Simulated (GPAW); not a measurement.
# A resonance of the Zn K edge of Al2ZnSe4 (I-4) against bond length

The cell was scaled uniformly, with the atoms at fixed fractional places, and the Zn K spectrum of atom 5 (4 Se at 2.44 Å (tetrahedral, site symmetry -4) at V × 1) was computed each time (GPAW, LDA, full core hole (charged cell), 7-atom cell with 5.5 Å between holes, 4×4×4 k points, dipole transitions, Gaussian full width 1.67 eV up to 4 eV, rising linearly to 3.5 eV at 25 eV). One of the maxima over 12 eV that can be followed through the series is drawn at random; its energy counts from each run's own zero, the lowest empty level, and is refined by a parabola through three grid points.

| volume | nearest distance R (Å) | maximum (eV) |
| --- | --- | --- |
| V × 1 | 2.439 | ? |
| V × 1.03 | 2.463 | 18.39 |
| V × 1.06 | 2.487 | 18.23 |
| V × 1.09 | 2.510 | 18.07 |

A scattering resonance should follow E = a + b/R². Fit this to the given rows and predict the maximum at V × 1.

With x = 1/R²: 0.16484, 0.16168 and 0.15873 Å⁻², mean 0.16175; the mean of E is 18.230 eV. Σ(x − x̄)(E − Ē) = 0.0009776 and Σ(x − x̄)² = 1.867e-05, so b = 52.4 eV Å² and a = 18.230 − 52.4 × 0.16175 = 9.76 eV. The line passes the given rows within 0.00 eV. At R = 2.439 Å, x = 0.16810 and E = 18.56 eV. The run gives 18.56 eV: the extrapolation misses by +0.00 eV, against a total move of 0.49 eV over the series. The offset a shouldn't be read as the rule's energy origin: the zero itself moves with volume. Over so small a range of R any smooth trend fits this form. The script folds with a Gaussian, whereas the core hole's own line is a Lorentzian, so the onset is too steep and the first peak too high. The holes are only 5.5 Å apart, so the shape is probably not converged with cell size; no larger cell was run here.

Measured cost of this study's runs, whether or not they are used above (GPAW, LDA, Al2ZnSe4, 7 atoms, cutoff 430 eV), all on 2 MPI ranks of Arm Neoverse V1, shared host:

| run | k-mesh | spectrum's k-mesh | empty bands | core hole | wall time |
| --- | --- | --- | --- | --- | --- |
| SCF | 5×5×5 | – | – | – | 44 s |
| core-level spectrum | 4×4×4 | 4×4×4 | 101 | FCH | 2.3 min |
| core-level spectrum | 4×4×4 | 4×4×4 | 104 | FCH | 4.5 min |
| core-level spectrum | 4×4×4 | 4×4×4 | 107 | FCH | 2.5 min |
| core-level spectrum | 4×4×4 | 4×4×4 | 110 | FCH | 4.9 min |

[Hosts, paths, dates, database ids (printed as entryN), source tags and the programs' standing remarks are cut or masked in the printed files.]

[Lists of maxima count a maximum above −3 eV only where it reaches 4 % of the highest in the window and stands out from its surroundings by 2 % of it (1.5 % where it reaches 55 %); shoulders and weaker maxima are passed over, and of the rest the first, up to two pre-edge ones and the few strongest are named.]
